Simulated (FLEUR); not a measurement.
# Magnetic state of NdSbTe from several starts, part 3 of 3

A self-consistent run ends on one state, which hangs on the start. Several orders of NdSbTe are started in FLEUR and their energies compared.

FLEUR MaX-R8.1; PBE with U = 6 eV on Nd f; all-electron FLAPW, Dirac cores, scalar-relativistic bands.

So far. Step 2 (Run 1 (ferro ++)): After 33 cycles the largest moment stands at 3.03 μB. Step 3 (Run 2 (antiferro +-)): It lies 1.21 meV a seeded atom under the first start, and its largest moment is 3.05 μB against 3.03 μB.

### 5. Spin–orbit coupling, moments along [001]

Level of this step: PBE with U = 6 eV on Nd f; all-electron FLAPW, Dirac cores, scalar-relativistic bands with spin-orbit coupling (FLEUR).

Spin–orbit coupling ties the spins to the lattice and lets orbital moments form.

A new self-consistent run of the start antiferro +-, with the moments along z. Here n_mmp_mat seeds f states of whole m by Hund's three rules.

inp.xml reads:

```
<?xml version="1.0" encoding="UTF-8" standalone="no"?>
<fleurInput fleurInputVersion="0.39">
   <comment>
      NdSbTe
   </comment>
   <calculationSetup>
      <cutoffs Kmax="3.6" Gmax="10.8" GmaxXC="10.8" numbands="210"/>
      <scfLoop itmax="120" minDistance="0.0001" maxIterBroyd="15" imix="Anderson" alpha="0.05" precondParam="0.0" spinf="2.0" sdNocoIR="T"/>
      <coreElectrons ctail="T" frcor="F" kcrel="0" coretail_lmax="0"/>
      <xcFunctional name="pbe" relativisticCorrections="F"/>
      <magnetism jspins="2"/>
      <soc l_soc="T" theta="0.0" phi="0.0" spav="F"/>
      <expertModes spex="0" secvar="F"/>
      <geometryOptimization l_f="F" forcealpha="1.0" forcemix="BFGS" epsdisp="0.00001" epsforce="0.00001"/>
      <ldaU l_linMix="F" mixParam="0.05" spinf="1.0"/>
   </calculationSetup>
   <cell>
      <bzIntegration valenceElectrons="90.0" mode="hist" fermiSmearingEnergy="0.00183747">
         <kPointListSelection listName="default-1"/>
         <xi:include xmlns:xi="http://www.w3.org/2001/XInclude" href="kpts.xml"> </xi:include>
      </bzIntegration>
      <xi:include xmlns:xi="http://www.w3.org/2001/XInclude" href="sym.xml"> </xi:include>
      <bulkLattice scale="1.0">
         <bravaisMatrix>
            <row-1>    8.2062505725266153     0.0000000000000000     0.0000000000000000</row-1>
            <row-2>    0.0000000000000000     8.2062505725266153     0.0000000000000000</row-2>
            <row-3>    0.0000000000000000     0.0000000000000000    18.1390392898619908</row-3>
         </bravaisMatrix>
      </bulkLattice>
   </cell>
   <atomSpecies>
      <species name="Neodymium 3.000" element="Nd" atomicNumber="60">
         <mtSphere radius="2.8" gridPoints="925" logIncrement="0.014"/>
         <atomicCutoffs lmax="10" lnonsphr="8"/>
         <electronConfig flipSpins="F">
            <coreConfig>(1s1/2) (2s1/2) (2p1/2) (2p3/2) (3s1/2) (3p1/2) (3p3/2) (4s1/2) (3d3/2) (3d5/2) (4p1/2) (4p3/2) (4d3/2) (4d5/2)</coreConfig>
            <valenceConfig>(5s1/2) (5p1/2) (5p3/2) (6s1/2) (4f5/2) (4f7/2)</valenceConfig>
            <stateOccupation state="(4f5/2)" spinUp="1.2142857142857" spinDown="0.5"/>
            <stateOccupation state="(4f7/2)" spinUp="2.2857142857143" spinDown="0.0"/>
         </electronConfig>
         <energyParameters s="6" p="6" d="5" f="4"/>
         <ldaU l="3" U="6.0" J="0.0" l_amf="F"/>
         <lo type="SCLO" l="0" n="5" eDeriv="0"/>
         <lo type="SCLO" l="1" n="5" eDeriv="0"/>
      </species>
      <species name="Neodymium -3.000" element="Nd" atomicNumber="60">
         <mtSphere radius="2.8" gridPoints="925" logIncrement="0.014"/>
         <atomicCutoffs lmax="10" lnonsphr="8"/>
         <electronConfig flipSpins="F">
            <coreConfig>(1s1/2) (2s1/2) (2p1/2) (2p3/2) (3s1/2) (3p1/2) (3p3/2) (4s1/2) (3d3/2) (3d5/2) (4p1/2) (4p3/2) (4d3/2) (4d5/2)</coreConfig>
            <valenceConfig>(5s1/2) (5p1/2) (5p3/2) (6s1/2) (4f5/2) (4f7/2)</valenceConfig>
            <stateOccupation state="(4f5/2)" spinUp="0.5" spinDown="1.2142857142857"/>
            <stateOccupation state="(4f7/2)" spinUp="0.0" spinDown="2.2857142857143"/>
         </electronConfig>
         <energyParameters s="6" p="6" d="5" f="4"/>
         <ldaU l="3" U="6.0" J="0.0" l_amf="F"/>
         <lo type="SCLO" l="0" n="5" eDeriv="0"/>
         <lo type="SCLO" l="1" n="5" eDeriv="0"/>
      </species>
      <species name="Antimony (Sb)" element="Sb" atomicNumber="51">
         <mtSphere radius="2.8" gridPoints="925" logIncrement="0.014"/>
         <atomicCutoffs lmax="10" lnonsphr="8"/>
         <electronConfig flipSpins="F">
            <coreConfig>(1s1/2) (2s1/2) (2p1/2) (2p3/2) (3s1/2) (3p1/2) (3p3/2) (4s1/2) (3d3/2) (3d5/2) (4p1/2) (4p3/2)</coreConfig>
            <valenceConfig>(5s1/2) (4d3/2) (4d5/2) (5p1/2) (5p3/2)</valenceConfig>
            <stateOccupation state="(5p1/2)" spinUp="0.500000" spinDown="0.500000"/>
            <stateOccupation state="(5p3/2)" spinUp="1.000000" spinDown="1.000000"/>
         </electronConfig>
         <energyParameters s="5" p="5" d="5" f="4"/>
         <lo type="SCLO" l="2" n="4" eDeriv="0"/>
      </species>
      <species name="Tellurium (Te)" element="Te" atomicNumber="52">
         <mtSphere radius="2.8" gridPoints="925" logIncrement="0.014"/>
         <atomicCutoffs lmax="10" lnonsphr="8"/>
         <electronConfig flipSpins="F">
            <coreConfig>(1s1/2) (2s1/2) (2p1/2) (2p3/2) (3s1/2) (3p1/2) (3p3/2) (4s1/2) (3d3/2) (3d5/2) (4p1/2) (4p3/2)</coreConfig>
            <valenceConfig>(5s1/2) (4d3/2) (4d5/2) (5p1/2) (5p3/2)</valenceConfig>
            <stateOccupation state="(5p1/2)" spinUp="0.666667" spinDown="0.666667"/>
            <stateOccupation state="(5p3/2)" spinUp="1.333333" spinDown="1.333333"/>
         </electronConfig>
         <energyParameters s="5" p="5" d="5" f="4"/>
         <lo type="SCLO" l="2" n="4" eDeriv="0"/>
      </species>
   </atomSpecies>
   <atomGroups>
      <atomGroup species="Neodymium 3.000">
         <relPos label="                   1">.0000000000 1.000/2.000 -.2747212500</relPos>
         <force calculate="T" relaxXYZ="TTT"/>
      </atomGroup>
      <atomGroup species="Neodymium -3.000">
         <relPos label="                   2">1.000/2.000 .0000000000 .2747212500</relPos>
         <force calculate="T" relaxXYZ="TTT"/>
      </atomGroup>
      <atomGroup species="Antimony (Sb)">
         <relPos label="                   3">.0000000000 .0000000000 .0000000000</relPos>
         <relPos label="                   4">1.000/2.000 1.000/2.000 .0000000000</relPos>
         <force calculate="T" relaxXYZ="TTT"/>
      </atomGroup>
      <atomGroup species="Tellurium (Te)">
         <relPos label="                   5">.0000000000 1.000/2.000 .3753102700</relPos>
         <force calculate="T" relaxXYZ="TTT"/>
      </atomGroup>
      <atomGroup species="Tellurium (Te)">
         <relPos label="                   6">1.000/2.000 .0000000000 -.3753102700</relPos>
         <force calculate="T" relaxXYZ="TTT"/>
      </atomGroup>
   </atomGroups>
   <output dos="F" band="F" slice="F">
      <bandDOS minEnergy="-.5*Htr" maxEnergy="0.5*Htr" sigma="0.015" storeEVData="T"/>
      <plotting iplot="0" polar="F">
         <plot TwoD="T" vec1="  1.0  0.0  0.0" vec2="  0.0  1.0  0.0" vec3="  0.0  0.0  1.0" zero="  0.0  0.0  0.0" file="plot"/>
      </plotting>
      <moessbauerParams electricFieldGradient="F" isomerShift="F" coreHyperfine="F" valenceHyperfine="F"/>
   </output>
</fleurInput>
```

crystal.txt reads:

```
NdSbTe
&input film=F cartesian=F /
4.34256079000  0.00000000000  0.00000000000
0.00000000000  4.34256079000  0.00000000000
0.00000000000  0.00000000000  9.59876622000
1.8897261246
1.0 1.0 1.0

6
60 0.00000000000  0.50000000000  0.72527875000 : 3.000
60 0.50000000000  0.00000000000  0.27472125000 : -3.000
51 0.00000000000  0.00000000000  0.00000000000
51 0.50000000000  0.50000000000  0.00000000000
52 0.00000000000  0.50000000000  0.37531027000
52 0.50000000000  0.00000000000  0.62468973000

&soc 0.0000000 0.0000000 /
&kpt div1=6 div2=6 div3=4 gamma=T /
```

Launch:

```
> OMP_NUM_THREADS=1 inpgen -f crystal.txt > inpgen.log  # inp.xml is then edited as shown
> OMP_NUM_THREADS=1 mpirun -n 4 fleur_MPI > fleur.log
```

Output:

```text
[banner, memory and clock lines left out]
Welcome to FLEUR        (www.flapw.de)
      MaX-Release 8.1          (www.max-centre.eu)

 ========== k-point set info ==========
 Selected k-point list: default-1
 k-point list type: mesh
 6 x 6 x 4
 Number of k points: 44

 [... set-up left out ...]
 Iteration:     1   Distance:      17.42217286 me/bohr^3
 Iteration:     2   Distance:      13.48966173 me/bohr^3
 Iteration:     3   Distance:      10.82359324 me/bohr^3
 Iteration:     4   Distance:       6.89552393 me/bohr^3
 Iteration:     5   Distance:       5.72911383 me/bohr^3
 Iteration:     6   Distance:       1.63936795 me/bohr^3
 Iteration:     7   Distance:       1.30663451 me/bohr^3
 Iteration:     8   Distance:       0.98926933 me/bohr^3
[... lines left out ...]
[... 91 iterations left out ...]
[... lines left out ...]
 Iteration:   106   Distance:       0.00558368 me/bohr^3
 Iteration:   107   Distance:       0.00567626 me/bohr^3
 Iteration:   108   Distance:       0.00594418 me/bohr^3
 Iteration:   109   Distance:       0.00607567 me/bohr^3
 Iteration:   110   Distance:       0.00620884 me/bohr^3
 Iteration:   111   Distance:       0.00521840 me/bohr^3

--- out.xml (last complete iteration) ---
<iteration numberForCurrentRun="  111" overallNumber="  111">
         [... left out ...]
         <bandgap value="0.0000000000" units="eV"/>
         <sumValenceSingleParticleEnergies value="-40.4040057431" units="Htr"/>
         <FermiEnergy value="0.2952783241" units="Htr"/>
         [... left out ...]
         <magneticMomentsInMTSpheres units="muBohr">
            <globalMagMoment atomType="1" vec="0.00000   0.00000   3.06891"/>
            <globalMagMoment atomType="2" vec="0.00000   0.00000  -3.06891"/>
            <globalMagMoment atomType="3" vec="0.00000   0.00000   0.00000"/>
            <globalMagMoment atomType="4" vec="0.00000   0.00000   0.02526"/>
            <globalMagMoment atomType="5" vec="0.00000   0.00000  -0.02526"/>
         </magneticMomentsInMTSpheres>
         <orbitalMomentsInMTSpheres units="muBohr">
            <globalMagMoment atomType="1" vec="0.00000   0.00000  -5.85060"/>
            <globalMagMoment atomType="2" vec="0.00000   0.00000   5.85061"/>
            <globalMagMoment atomType="3" vec="0.00000   0.00000   0.00000"/>
            <globalMagMoment atomType="4" vec="0.00000   0.00000  -0.00454"/>
            <globalMagMoment atomType="5" vec="0.00000   0.00000   0.00454"/>
         </orbitalMomentsInMTSpheres>
         [... left out ...]
         <totalEnergy value="   -45821.4355239734" units="Htr">
            <sumOfEigenvalues value="   -27977.0136526774">
               <coreElectrons value="-27936.6096469344"/>
               <valenceElectrons value="-40.4040057431"/>
            </sumOfEigenvalues>
         [... left out ...]
            <freeEnergy value="-45821.4358481806"/>
[...]
(-0.05058,+0.00000) (+0.00000,+0.00000) (+0.00000,+0.00000) (+0.00000,+0.00000) (+0.02202,+0.00000) (+0.00000,+0.00000) (+0.00000,+0.00000)
               (+0.00000,+0.00000) (-0.03105,+0.00000) (+0.00000,+0.00000) (+0.00000,+0.00000) (+0.00000,+0.00000) (+0.01126,+0.00000) (+0.00000,+0.00000)
               (+0.00000,+0.00000) (+0.00000,+0.00000) (+0.01363,+0.00000) (+0.00000,+0.00000) (+0.00000,+0.00000) (+0.00000,+0.00000) (+0.01004,+0.00000)
            </densityMatrixFor>
            <densityMatrixFor spin="1" atomType="2" uIndex="2" l="3" U="6.00000000" J="0.00000000">
               (+0.00549,+0.00000) (+0.00000,+0.00000) (+0.00000,+0.00000) (+0.00000,+0.00000) (-0.00284,+0.00000) (+0.00000,+0.00000) (+0.00000,+0.00000)
               (+0.00000,+0.00000) (+0.00501,+0.00000) (+0.00000,+0.00000) (+0.00000,+0.00000) (+0.00000,+0.00000) (-0.00031,+0.00000) (+0.00000,+0.00000)
               (+0.00000,+0.00000) (+0.00000,+0.00000) (+0.00595,+0.00000) (+0.00000,+0.00000) (+0.00000,+0.00000) (+0.00000,+0.00000) (-0.00261,+0.00000)
               (+0.00000,+0.00000) (+0.00000,+0.00000) (+0.00000,+0.00000) (+0.00834,+0.00000) (+0.00000,+0.00000) (+0.00000,+0.00000) (+0.00000,+0.00000)
               (-0.00284,+0.00000) (+0.00000,+0.00000) (+0.00000,+0.00000) (+0.00000,+0.00000) (+0.00630,+0.00000) (+0.00000,+0.00000) (+0.00000,+0.00000)
               (+0.00000,+0.00000) (-0.00031,+0.00000) (+0.00000,+0.00000) (+0.00000,+0.00000) (+0.00000,+0.00000) (+0.00491,+0.00000) (+0.00000,+0.00000)
               (+0.00000,+0.00000) (+0.00000,+0.00000) (-0.00261,+0.00000) (+0.00000,+0.00000) (+0.00000,+0.00000) (+0.00000,+0.00000) (+0.00476,+0.00000)
            </densityMatrixFor>
            <densityMatrixFor spin="2" atomType="1" uIndex="1" l="3" U="6.00000000" J="0.00000000">
               (+0.00476,+0.00000) (+0.00000,+0.00000) (+0.00000,+0.00000) (+0.00000,+0.00000) (-0.00261,+0.00000) (+0.00000,+0.00000) (+0.00000,+0.00000)
               (+0.00000,+0.00000) (+0.00491,+0.00000) (+0.00000,+0.00000) (+0.00000,+0.00000) (+0.00000,+0.00000) (-0.00031,+0.00000) (+0.00000,+0.00000)
               (+0.00000,+0.00000) (+0.00000,+0.00000) (+0.00630,+0.00000) (+0.00000,+0.00000) (+0.00000,+0.00000) (+0.00000,+0.00000) (-0.00284,+0.00000)
               (+0.00000,+0.00000) (+0.00000,+0.00000) (+0.00000,+0.00000) (+0.00834,+0.00000) (+0.00000,+0.00000) (+0.00000,+0.00000) (+0.00000,+0.00000)
               (-0.00261,+0.00000) (+0.00000,+0.00000) (+0.00000,+0.00000) (+0.00000,+0.00000) (+0.00595,+0.00000) (+0.00000,+0.00000) (+0.00000,+0.00000)
               (+0.00000,+0.00000) (-0.00031,+0.00000) (+0.00000,+0.00000) (+0.00000,+0.00000) (+0.00000,+0.00000) (+0.00501,+0.00000) (+0.00000,+0.00000)
               (+0.00000,+0.00000) (+0.00000,+0.00000) (-0.00284,+0.00000) (+0.00000,+0.00000) (+0.00000,+0.00000) (+0.00000,+0.00000) (+0.00549,+0.00000)
            </densityMatrixFor>
            <densityMatrixFor spin="2" atomType="2" uIndex="2" l="3" U="6.00000000" J="0.00000000">
               (+0.01004,+0.00000) (+0.00000,+0.00000) (+0.00000,+0.00000) (+0.00000,+0.00000) (+0.01363,+0.00000) (+0.00000,+0.00000) (+0.00000,+0.00000)
               (+0.00000,+0.00000) (+0.01126,+0.00000) (+0.00000,+0.00000) (+0.00000,+0.00000) (+0.00000,+0.00000) (-0.03105,+0.00000) (+0.00000,+0.00000)
               (+0.00000,+0.00000) (+0.00000,+0.00000) (+0.02202,+0.00000) (+0.00000,+0.00000) (+0.00000,+0.00000) (+0.00000,+0.00000) (-0.05058,+0.00000)
[... rest left out ...]
```

Elapsed: 1.8 h, on 4 MPI ranks of Arm Neoverse V1, shared host; peak memory 1.4 GiB.

The run was cut off at its time limit.

After 111 cycles the density distance stands at 0.0052 me/bohr³, above the threshold of 0.0001.

### 6. Summary of results

| Quantity | Value |
| --- | --- |
| lowest state found | antiferromagnetic (typed antiferro +-) |
| largest site spin moment | 3.05 μB |
| next finished state | ferromagnetic, 1.21 meV a seeded atom higher |

What this shows: The lowest state found is antiferromagnetic, reached from the start antiferro +-, with moments up to 3.05 μB. The two lowest states lie so close that the mesh, the functional or spin–orbit coupling could swap them. The self-consistent run with spin–orbit coupling gave no result. This is the lowest of 2 finished starts, no proof of the ground state. Open f shells have many stationary orbital fillings, so the state need not be the lowest, and spin-only moments miss the orbital part.

[Logs and program files are shortened in this print: banners, set-up blocks, solver, clock and traceback lines can be left out without a mark of their own.]

[Logs are printed without paths, hosts, clocks, repeated set-up lines and the standing remarks that a program may print on its own settings, such as how far it seeks lower states.]

[Hosts, paths, dates, database ids (printed as entryN), source tags and the programs' standing remarks are cut or masked in the printed files.]

[Where a cell is said to come from a database of computed structures, the database is the Materials Project.]
